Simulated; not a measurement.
# Collinear magnetic orders of TbNi2B2C, part 2 of 2

A self-consistent run ends on one state, which hangs on the start. Several orders of TbNi2B2C are therefore started and their energies compared.

Plane-wave spin-polarised DFT; first run at PBE with U = 6 eV on Tb f; each input names its own settings.

So far. Step 2 (Run 1 (ferro +++)): The run ends ferromagnetic, with moments up to 5.96 μB; some typed moments fell under 0.15 μB.

In doubt: a part-filled 4f shell, where there is one, can sit in one of many states (steps 5, 8), so energies may not be the lowest and differences between runs may mislead.

## Step 4: Order 3, typed as antiferro q=(0,0,1/2) +−+−+−

Level of this step: PBE with U = 6 eV on Tb f; plane-wave spin-polarised DFT, collinear, default PAW files, self-consistent single point.

The shells start from the occupation matrices of the lowest run so far, in the hope that the orders share one orbital state.

The cell is doubled to 12 atoms to hold this order.

Contents of input.yaml:

```yaml
crystal:
  lattice:
    - [-1.773785, 1.773785, 5.2242]
    - [1.773785, -1.773785, 5.2242]
    - [3.54757, 3.54757, -10.4484]
  atoms:
    - { symbol: Tb, position: [0.5, 0.5, 0.0], spin: 6.0 }
    - { symbol: Tb, position: [0.5, 0.5, 0.5], spin: -6.0 }
    - { symbol: Ni, position: [0.75, 0.25, 0.25], spin: 1.0 }
    - { symbol: Ni, position: [0.75, 0.25, 0.75], spin: -1.0 }
    - { symbol: Ni, position: [0.25, 0.75, 0.25], spin: 1.0 }
    - { symbol: Ni, position: [0.25, 0.75, 0.75], spin: -1.0 }
    - { symbol: B, position: [0.1425, 0.1425, 0.0] }
    - { symbol: B, position: [0.1425, 0.1425, 0.5] }
    - { symbol: B, position: [0.8575, 0.8575, 0.0] }
    - { symbol: B, position: [0.8575, 0.8575, 0.5] }
    - { symbol: C, position: [0.0, 0.0, 0.0] }
    - { symbol: C, position: [0.0, 0.0, 0.5] }
magnetization:
  spin_polarized: true
kpoints:
  mp_grid: { grid: [18, 18, 9] }
hamiltonian:
  xc: pbe
  hubbard:
    occupation_matrices:
      a0_more:
        matrix:
          - [0.9958, 0.0, 0.0, 0.0, 0.0, 0.0, 0.0]
          - [0.0, 0.9956, 0.0, 0.0, 0.0, -0.0002, 0.0]
          - [0.0, 0.0, 0.9956, 0.0, 0.0, 0.0, 0.0002]
          - [0.0, 0.0, 0.0, 0.9969, 0.0, 0.0, 0.0]
          - [0.0, 0.0, 0.0, 0.0, 0.9959, 0.0, 0.0]
          - [0.0, -0.0002, 0.0, 0.0, 0.0, 0.9957, 0.0]
          - [0.0, 0.0, 0.0002, 0.0, 0.0, 0.0, 0.9957]
      a0_less:
        matrix:
          - [0.004, 0.0, 0.0, 0.0, 0.0, 0.0, 0.0]
          - [0.0, 0.0087, 0.0, 0.0, 0.0, 0.0049, 0.0]
          - [0.0, 0.0, 0.0087, 0.0, 0.0, 0.0, -0.0049]
          - [0.0, 0.0, 0.0, 0.9975, 0.0, 0.0, 0.0]
          - [0.0, 0.0, 0.0, 0.0, 0.0063, 0.0, 0.0]
          - [0.0, 0.0049, 0.0, 0.0, 0.0, 0.0101, 0.0]
          - [0.0, 0.0, -0.0049, 0.0, 0.0, 0.0, 0.0101]
    sites:
      - { site: 0, l: f, u_eff: 6.0, starting_ns: [{ spin: up, occupation_matrix: a0_more }, { spin: down, occupation_matrix: a0_less }] }
      - { site: 1, l: f, u_eff: 6.0, starting_ns: [{ spin: up, occupation_matrix: a0_less }, { spin: down, occupation_matrix: a0_more }] }
scf:
  occupations: { method: fermi_dirac, width: 0.1 }
  lower_state_search: "off"
checkpoint:
  write: ground.run
  compress: false
  write_wavefunctions: false
  write_every: 100000
```

The run is started by

```console
dft run input.yaml --threads 4 --pin off --max-ram 8192MiB --backend cpu --events-out ev --progress --plain --runs-dir out
```

Numbers of over 12 decimals in the logs are rounded to 6 here.

The log of the run:

```text
basis.fft_grid_basis auto: the FFT boxes are laid along the combinations [[1, 1, 1], [0, 1, 0], [-1, 1, 0]] of the cell's own vectors, 5.017, 5.795 and 5.017 Å long. The dense box has 36×40×36 points. Along the cell's own vectors, as sized, it would have 40×40×80, 2.47 times as many. Of the 4 symmetry operations that the crystal satisfies within crystal.symmetry.tolerance (time reversal apart; of a slab, those that k [...]
[...]
SCF iter  13: F=—  HF=-44377.011369 eV  |F-HF|=—  |Δ(HF+E_count)|=   5.06e-5  Δρ=2.22e-4 (↑2.22e-4 ↓2.22e-4)  dr2=1.73e-4  dr2_m=3.52e-6  M=0.000 μB ∫|m|=12.252 μB  β_m=0.93  ethr=1.05e-7  ⟨swp⟩=2.1  Hψ=66023  notcnv=0  defer=3053
SCF iter  14: F=—  HF=-44377.011366 eV  |F-HF|=—  |Δ(HF+E_count)|=   2.70e-6  Δρ=5.27e-5 (↑5.27e-5 ↓5.27e-5)  dr2=8.15e-6  dr2_m=4.95e-7  M=0.000 μB ∫|m|=12.251 μB  β_m=0.96  ethr=1.05e-7  ⟨swp⟩=1.9  Hψ=39416  notcnv=0  defer=3053
SCF iter  15: F=—  HF=-44377.011349 eV  |F-HF|=—  |Δ(HF+E_count)|=   1.70e-5  Δρ=1.34e-5 (↑1.34e-5 ↓1.34e-5)  dr2=5.17e-7  dr2_m=5.79e-8  M=0.000 μB ∫|m|=12.251 μB  β_m=0.98  ethr=6.27e-9  ⟨swp⟩=2.1  Hψ=44919  notcnv=0  defer=3053
```

Elapsed: 4.3 min, on 4 threads of Arm Neoverse V2, shared host; peak memory 6 GiB.

Residual by cycle:

cycle, log10 residual and a bar from the least value:
```
        1        2.0 ##############################
        2        1.1 ###########################
        4        0.5 #########################
        5       -0.2 ######################
        6       -0.6 #####################
        7       -0.9 ###################
        9       -0.5 #####################
       10       -0.6 #####################
       11       -1.4 ##################
       12       -3.9 #########
       14       -5.1 ####
       15       -6.3
```

The run was cut off at its time limit.

After 15 cycles the residual stands at 5.2e-7.

## Step 5: Order 4, typed as antiferro q=(1/2,1/2,1/2) +−+−+−

The density is converged from the given moments; the state reached depends on that start.

To compare like with like, the orbital state of the lowest run so far is carried over.

The cell is doubled to 12 atoms to hold this order.

input.yaml, the sections that differ from step 4:

```yaml
crystal:
  lattice:
    - [-3.54757, 3.54757, 10.4484]
    - [0.0, 0.0, 10.4484]
    - [0.0, 3.54757, 0.0]
  atoms:
    - { symbol: Tb, position: [0.0, 0.5, 0.0], spin: 6.0 }
    - { symbol: Tb, position: [0.5, 0.5, 0.0], spin: -6.0 }
    - { symbol: Ni, position: [0.0, 0.25, 0.5], spin: 1.0 }
    - { symbol: Ni, position: [0.5, 0.25, 0.5], spin: -1.0 }
    - { symbol: Ni, position: [0.5, 0.75, 0.5], spin: 1.0 }
    - { symbol: Ni, position: [0.0, 0.75, 0.5], spin: -1.0 }
    - { symbol: B, position: [0.0, 0.1425, 0.0] }
    - { symbol: B, position: [0.5, 0.1425, 0.0] }
    - { symbol: B, position: [0.0, 0.8575, 0.0] }
    - { symbol: B, position: [0.5, 0.8575, 0.0] }
    - { symbol: C, position: [0.0, 0.0, 0.0] }
    - { symbol: C, position: [0.5, 0.0, 0.0] }
kpoints:
  mp_grid: { grid: [9, 18, 18] }
# magnetization, hamiltonian, scf, checkpoint: as in step 4
```

The log of the run:

```text
[...]
Crystal: 12 atoms, lattice volume = 131.496 Å³
Basis set: ecut = 420 eV, 2567 PW (Γ), FFT grids on a1−a2−a3, a2, a3
Bands: 88, of which v1, the nominal top of the filled ones, is band 65 counted from 1 (64 counted from 0)
Symmetry: 8 space group operations
[...]
k-points: 275 of 2916 (time reversal used)
[...]
--- Specified on-site occupations, and those of the state reported ---
  electrons in the specified blocks: 16.0332 specified, 16.0340 found
  site 1 (l=f) ↑: largest change of an orbital's occupation 0.0001; electrons 1.0454 specified, 1.0457 found; spectral distance 0.0002
  site 0 (l=f) ↓: largest change of an orbital's occupation 0.0001; electrons 1.0454 specified, 1.0457 found; spectral distance 0.0002
[...]
Occupation matrices written to <dir>
[key lines of the parts left out:]
SCF converged after 17 iterations
Magnetization: 0.0000 μB (65.0000 up, 65.0000 down)
Free energy (F): -44377.017050 eV
Fermi energy:    15.539920 eV
```

Run time: 2.8 min. Hardware: 4 threads; peak memory 4.3 GiB.

The run ends antiferromagnetic, with moments up to 5.96 μB; some typed moments fell under 0.15 μB, 0.0613 meV an atom below the first run in free energy.

## Step 6: Order 5, typed as antiferro q=(0,0,1/2) +−+−−+

The shells start from the occupation matrices of the lowest run so far, in the hope that the orders share one orbital state.

The cell is doubled to 12 atoms to hold this order.

This run holds the same structure in another cell (a 11.590 → 5.795 Å, b 10.448 → 5.795 Å, c 3.548 → 11.590 Å, α 90.0 → 144.4°, β 72.2 → 144.4°, γ 25.6 → 51.3°).

Contents of input.yaml:

```yaml
crystal:
  lattice:
    - [-1.773785, 1.773785, 5.2242]
    - [1.773785, -1.773785, 5.2242]
    - [3.54757, 3.54757, -10.4484]
  atoms:
    - { symbol: Tb, position: [0.5, 0.5, 0.0], spin: 6.0 }
    - { symbol: Tb, position: [0.5, 0.5, 0.5], spin: -6.0 }
    - { symbol: Ni, position: [0.75, 0.25, 0.25], spin: 1.0 }
    - { symbol: Ni, position: [0.75, 0.25, 0.75], spin: -1.0 }
    - { symbol: Ni, position: [0.25, 0.75, 0.25], spin: -1.0 }
    - { symbol: Ni, position: [0.25, 0.75, 0.75], spin: 1.0 }
    - { symbol: B, position: [0.1425, 0.1425, 0.0] }
    - { symbol: B, position: [0.1425, 0.1425, 0.5] }
    - { symbol: B, position: [0.8575, 0.8575, 0.0] }
    - { symbol: B, position: [0.8575, 0.8575, 0.5] }
    - { symbol: C, position: [0.0, 0.0, 0.0] }
    - { symbol: C, position: [0.0, 0.0, 0.5] }
magnetization:
  spin_polarized: true
kpoints:
  mp_grid: { grid: [18, 18, 9] }
hamiltonian:
  xc: pbe
  hubbard:
    occupation_matrices:
      a0_more:
        matrix:
          - [0.9958, 0.0, 0.0, 0.0, 0.0, 0.0, 0.0]
          - [0.0, 0.9956, 0.0, 0.0, 0.0, -0.0002, 0.0]
          - [0.0, 0.0, 0.9956, 0.0, 0.0, 0.0, 0.0002]
          - [0.0, 0.0, 0.0, 0.9969, 0.0, 0.0, 0.0]
          - [0.0, 0.0, 0.0, 0.0, 0.9959, 0.0, 0.0]
          - [0.0, -0.0002, 0.0, 0.0, 0.0, 0.9957, 0.0]
          - [0.0, 0.0, 0.0002, 0.0, 0.0, 0.0, 0.9957]
      a0_less:
        matrix:
          - [0.004, 0.0, 0.0, 0.0, 0.0, 0.0, 0.0]
          - [0.0, 0.0088, 0.0, 0.0, 0.0, 0.0049, 0.0]
          - [0.0, 0.0, 0.0088, 0.0, 0.0, 0.0, -0.0049]
          - [0.0, 0.0, 0.0, 0.9975, 0.0, 0.0, 0.0]
          - [0.0, 0.0, 0.0, 0.0, 0.0063, 0.0, 0.0]
          - [0.0, 0.0049, 0.0, 0.0, 0.0, 0.0102, 0.0]
          - [0.0, 0.0, -0.0049, 0.0, 0.0, 0.0, 0.0102]
    sites:
      - { site: 0, l: f, u_eff: 6.0, starting_ns: [{ spin: up, occupation_matrix: a0_more }, { spin: down, occupation_matrix: a0_less }] }
      - { site: 1, l: f, u_eff: 6.0, starting_ns: [{ spin: up, occupation_matrix: a0_less }, { spin: down, occupation_matrix: a0_more }] }
scf:
  occupations: { method: fermi_dirac, width: 0.1 }
  lower_state_search: "off"
checkpoint:
  write: ground.run
  compress: false
  write_wavefunctions: false
  write_every: 100000
```

The log of the run:

```text
basis.fft_grid_basis auto: the FFT boxes are laid along the combinations [[1, 1, 1], [0, 1, 0], [-1, 1, 0]] of the cell's own vectors, 5.017, 5.795 and 5.017 Å long. The dense box has 36×40×36 points. Along the cell's own vectors, as sized, it would have 40×40×80, 2.47 times as many. basis.fft_grid_basis: typed keeps the cell's own vectors: state it where this run's energies or levels are differenced outside the engine with another run's, or held beside a run that keeps those vectors.
[...]
with nothing else changed it takes a maximum of at least 9.19 GiB, with nothing to spare, and 10.11 GiB leaves up to a tenth: --max-ram 10.11GiB where that set the maximum, else more of the term that did, and with no share typed, where 10.11 GiB is over 0.88 of the host's memory or its container's limit, a share of 0.88 or more that holds the maximum too (--max-ram-frac F), where one does; The budget is ten elevenths [...]
```

Wall time 9.2 s (4 threads); peak memory 3.6 GiB.

The program refused the input before any cycle.

The program's message: “Error: memory limit exceeded: the `cold-start seed` phase needs 9.19 GiB against the run's memory maximum of 8.00 GiB; largest carriers: wavefunctions 5.53 GiB, hubbard atomic tables 3.08 GiB, unmodel …”

The program's reason: memory limit exceeded: the `cold-start seed` phase needs 9.19 GiB against the run's memory maximum of 8.00 GiB.

## Step 7: Order 6, typed as antiferro q=(0,1/2,0) +−+−−+

To compare like with like, the orbital state of the lowest run so far is carried over.

The cell is doubled to 12 atoms to hold this order.

This run holds the same structure in another cell (a 11.590 → 5.795 Å, b 10.448 → 11.590 Å, c 3.548 → 5.795 Å, α 90.0 → 144.4°, β 72.2 → 144.4°, γ 25.6 → 51.3°).

input.yaml, the sections that differ from step 6:

```yaml
crystal:
  lattice:
    - [-1.773785, 1.773785, 5.2242]
    - [3.54757, -3.54757, 10.4484]
    - [1.773785, 1.773785, -5.2242]
  atoms:
    - { symbol: Tb, position: [0.5, 0.25, 0.0], spin: 6.0 }
    - { symbol: Tb, position: [0.5, 0.75, 0.0], spin: -6.0 }
    - { symbol: Ni, position: [0.75, 0.125, 0.5], spin: 1.0 }
    - { symbol: Ni, position: [0.75, 0.625, 0.5], spin: -1.0 }
    - { symbol: Ni, position: [0.25, 0.375, 0.5], spin: -1.0 }
    - { symbol: Ni, position: [0.25, 0.875, 0.5], spin: 1.0 }
    - { symbol: B, position: [0.1425, 0.07125, 0.0] }
    - { symbol: B, position: [0.1425, 0.57125, 0.0] }
    - { symbol: B, position: [0.8575, 0.42875, 0.0] }
    - { symbol: B, position: [0.8575, 0.92875, 0.0] }
    - { symbol: C, position: [0.0, 0.0, 0.0] }
    - { symbol: C, position: [0.0, 0.5, 0.0] }
kpoints:
  mp_grid: { grid: [18, 9, 18] }
# magnetization, hamiltonian, scf, checkpoint: as in step 6
```

The log of the run:

```text
basis.fft_grid_basis auto: the FFT boxes are laid along the combinations [[1, 0, 1], [0, 1, 2], [0, 0, 1]] of the cell's own vectors, 3.548, 7.095 and 5.795 Å long. The dense box has 24×48×40 points. Along the cell's own vectors, as sized, it would have 40×80×40, 2.78 times as many. Of the 2 symmetry operations that the crystal satisfies within crystal.symmetry.tolerance (time reversal apart; of a slab, those that ke [...]
[...]
with nothing else changed it takes a maximum of at least 8.71 GiB, with nothing to spare, and 9.58 GiB leaves up to a tenth: --max-ram 9.58GiB where that set the maximum, else more of the term that did, and with no share typed, where 9.58 GiB is over 0.88 of the host's memory or its container's limit, a share of 0.88 or more that holds the maximum too (--max-ram-frac F), where one does; The budget is ten elevenths of [...]
```

Elapsed: 8.9 s, on 4 threads; peak memory 3.4 GiB.

The input was rejected at the start.

The program's message: “Error: memory limit exceeded: the `cold-start seed` phase needs 8.71 GiB against the run's memory maximum of 8.00 GiB; largest carriers: wavefunctions 5.22 GiB, hubbard atomic tables 2.91 GiB, unmodel …”

The program's reason: memory limit exceeded: the `cold-start seed` phase needs 8.71 GiB against the run's memory maximum of 8.00 GiB.

## Step 8: Start 7: ferro +++

A self-consistent run from these starting moments shows which magnetic state they lead to.

An open shell under U can end in several orbital states, so this order is run again from the occupation matrices of the lowest run so far.

Contents of input.yaml:

```yaml
crystal:
  lattice:
    - [-1.773785, 1.773785, 5.2242]
    - [1.773785, -1.773785, 5.2242]
    - [1.773785, 1.773785, -5.2242]
  atoms:
    - { symbol: Tb, position: [0.5, 0.5, 0.0], spin: 6.0 }
    - { symbol: Ni, position: [0.75, 0.25, 0.5], spin: 1.0 }
    - { symbol: Ni, position: [0.25, 0.75, 0.5], spin: 1.0 }
    - { symbol: B, position: [0.1425, 0.1425, 0.0] }
    - { symbol: B, position: [0.8575, 0.8575, 0.0] }
    - { symbol: C, position: [0.0, 0.0, 0.0] }
magnetization:
  spin_polarized: true
kpoints:
  mp_grid: { grid: [18, 18, 18] }
hamiltonian:
  xc: pbe
  hubbard:
    occupation_matrices:
      a0_more:
        matrix:
          - [0.9958, 0.0, 0.0, 0.0, 0.0, 0.0, 0.0]
          - [0.0, 0.9956, 0.0, 0.0, 0.0, -0.0002, 0.0]
          - [0.0, 0.0, 0.9956, 0.0, 0.0, 0.0, 0.0002]
          - [0.0, 0.0, 0.0, 0.9969, 0.0, 0.0, 0.0]
          - [0.0, 0.0, 0.0, 0.0, 0.9959, 0.0, 0.0]
          - [0.0, -0.0002, 0.0, 0.0, 0.0, 0.9957, 0.0]
          - [0.0, 0.0, 0.0002, 0.0, 0.0, 0.0, 0.9957]
      a0_less:
        matrix:
          - [0.004, 0.0, 0.0, 0.0, 0.0, 0.0, 0.0]
          - [0.0, 0.0088, 0.0, 0.0, 0.0, 0.0049, 0.0]
          - [0.0, 0.0, 0.0088, 0.0, 0.0, 0.0, -0.0049]
          - [0.0, 0.0, 0.0, 0.9975, 0.0, 0.0, 0.0]
          - [0.0, 0.0, 0.0, 0.0, 0.0063, 0.0, 0.0]
          - [0.0, 0.0049, 0.0, 0.0, 0.0, 0.0102, 0.0]
          - [0.0, 0.0, -0.0049, 0.0, 0.0, 0.0, 0.0102]
    sites:
      - { site: 0, l: f, u_eff: 6.0, starting_ns: [{ spin: up, occupation_matrix: a0_more }, { spin: down, occupation_matrix: a0_less }] }
scf:
  occupations: { method: fermi_dirac, width: 0.1 }
  lower_state_search: "off"
checkpoint:
  write: ground.run
  compress: false
  write_wavefunctions: false
  write_every: 100000
```

The log of the run:

```text
[...]
Crystal: 6 atoms, lattice volume = 65.748 Å³
Basis set: ecut = 420 eV, 1297 PW (Γ), FFT grids on a1+a3, a2+a3, a3
Bands: 44, of which v1, the nominal top of the filled ones, is band 33 counted from 1 (32 counted from 0)
Symmetry: 16 space group operations
[...]
k-points: 480 of 5832
[...]
Starting moments: Σ|m| = 8 μB on 3 of 6 sites
[...]
Free energy (F): -22188.508157 eV
[...]
Internal energy: -22188.419152 eV  (E = F + TS)
E sigma→0 (E₀):  -22188.463654 eV
Entropy (-TS):   -0.089005 eV (-14.834 meV/atom)
Fermi energy:    15.542506 eV
[...]
--- Specified on-site occupations, and those of the state reported ---
  electrons in the specified blocks: 8.0170 specified, 8.0167 found
[...]
Occupation matrices written to <dir>
[key lines of the parts left out:]
SCF converged after 15 iterations
Magnetization: 6.1014 μB (35.5507 up, 29.4493 down)
```

It took 57 s on 4 threads; peak memory 2.3 GiB.

The run ends ferromagnetic, with moments up to 5.96 μB; some typed moments fell under 0.15 μB.

It ends on the same state as the earlier run of this order.

## Step 9: The states side by side

Lowest of the starts tried; no proof of the ground state; magnetic atoms are those with over 0.25 μB in the lowest state with moments; «order kept» is no where a typed moment turned over or fell under 0.15 μB. Ranking, by row:

| typed order | final state | order kept | energy over the lowest (meV an atom) | energy (meV a magnetic atom) | largest moment (μB) | net moment (μB a cell) | atoms |
| --- | --- | --- | --- | --- | --- | --- | --- |
| antiferro q=(1/2,1/2,1/2) +-+-+- | antiferromagnetic | no | 0 | 0 | 5.962 | 0 | 12 |
| ferro +++ | ferromagnetic | no | 0.061 | 0.368 | 5.963 | 6.101 | 6 |

## Step 10: Results

```yaml
lowest_state_found: antiferromagnetic (typed antiferro q=(1/2,1/2,1/2) +−+−+−)
largest_site_moment_in_that_state: 5.96 μB
net_moment_a_cell_in_that_state: 0 μB
next_state: ferromagnetic, 0.368 meV a magnetic atom higher
```

**Reading.** Of the runs that finished, the antiferromagnetic state from the start «antiferro q=(1/2,1/2,1/2) +−+−+−» lies lowest, with moments up to 5.96 μB, 0.37 meV a magnetic atom below the next, a ferromagnetic state. The two lowest states lie so close that the mesh, the functional or spin–orbit coupling could swap them. Not in the ranking, since the run did not finish: «antiferro q=(0,1/2,0) +−+−+−», «antiferro q=(0,0,1/2) +−+−+−», «antiferro q=(0,0,1/2) +−+−−+» and «antiferro q=(0,1/2,0) +−+−−+».

**Limits.** Only free energies at a smearing of 0.1 eV are compared; with states at the Fermi level the differences shift at zero width. Only 2 distinct end states were reached, which is no proof of the ground state: further patterns and wavevectors are not in the ranking. The cell is a database entry; whether it is the phase that this substance takes at low temperature was not checked, so the results belong to this structure alone. The program's own search for lower states was off in the run that this rests on. Open f shells have many stationary orbital fillings and no spin–orbit coupling acts here, so the state need not be the lowest and spin-only moments miss the orbital part.

[Logs and program files are shortened in this print: banners, set-up blocks, solver, clock and traceback lines can be left out without a mark of their own.]

[Logs are printed without paths, hosts, clocks, repeated set-up lines and the standing remarks that a program may print on its own settings, such as how far it seeks lower states.]

[Hosts, paths, dates, database ids (printed as entryN), source tags and the programs' standing remarks are cut or masked in the printed files.]

[Where a cell is said to come from a database of computed structures, the database is the Materials Project.]
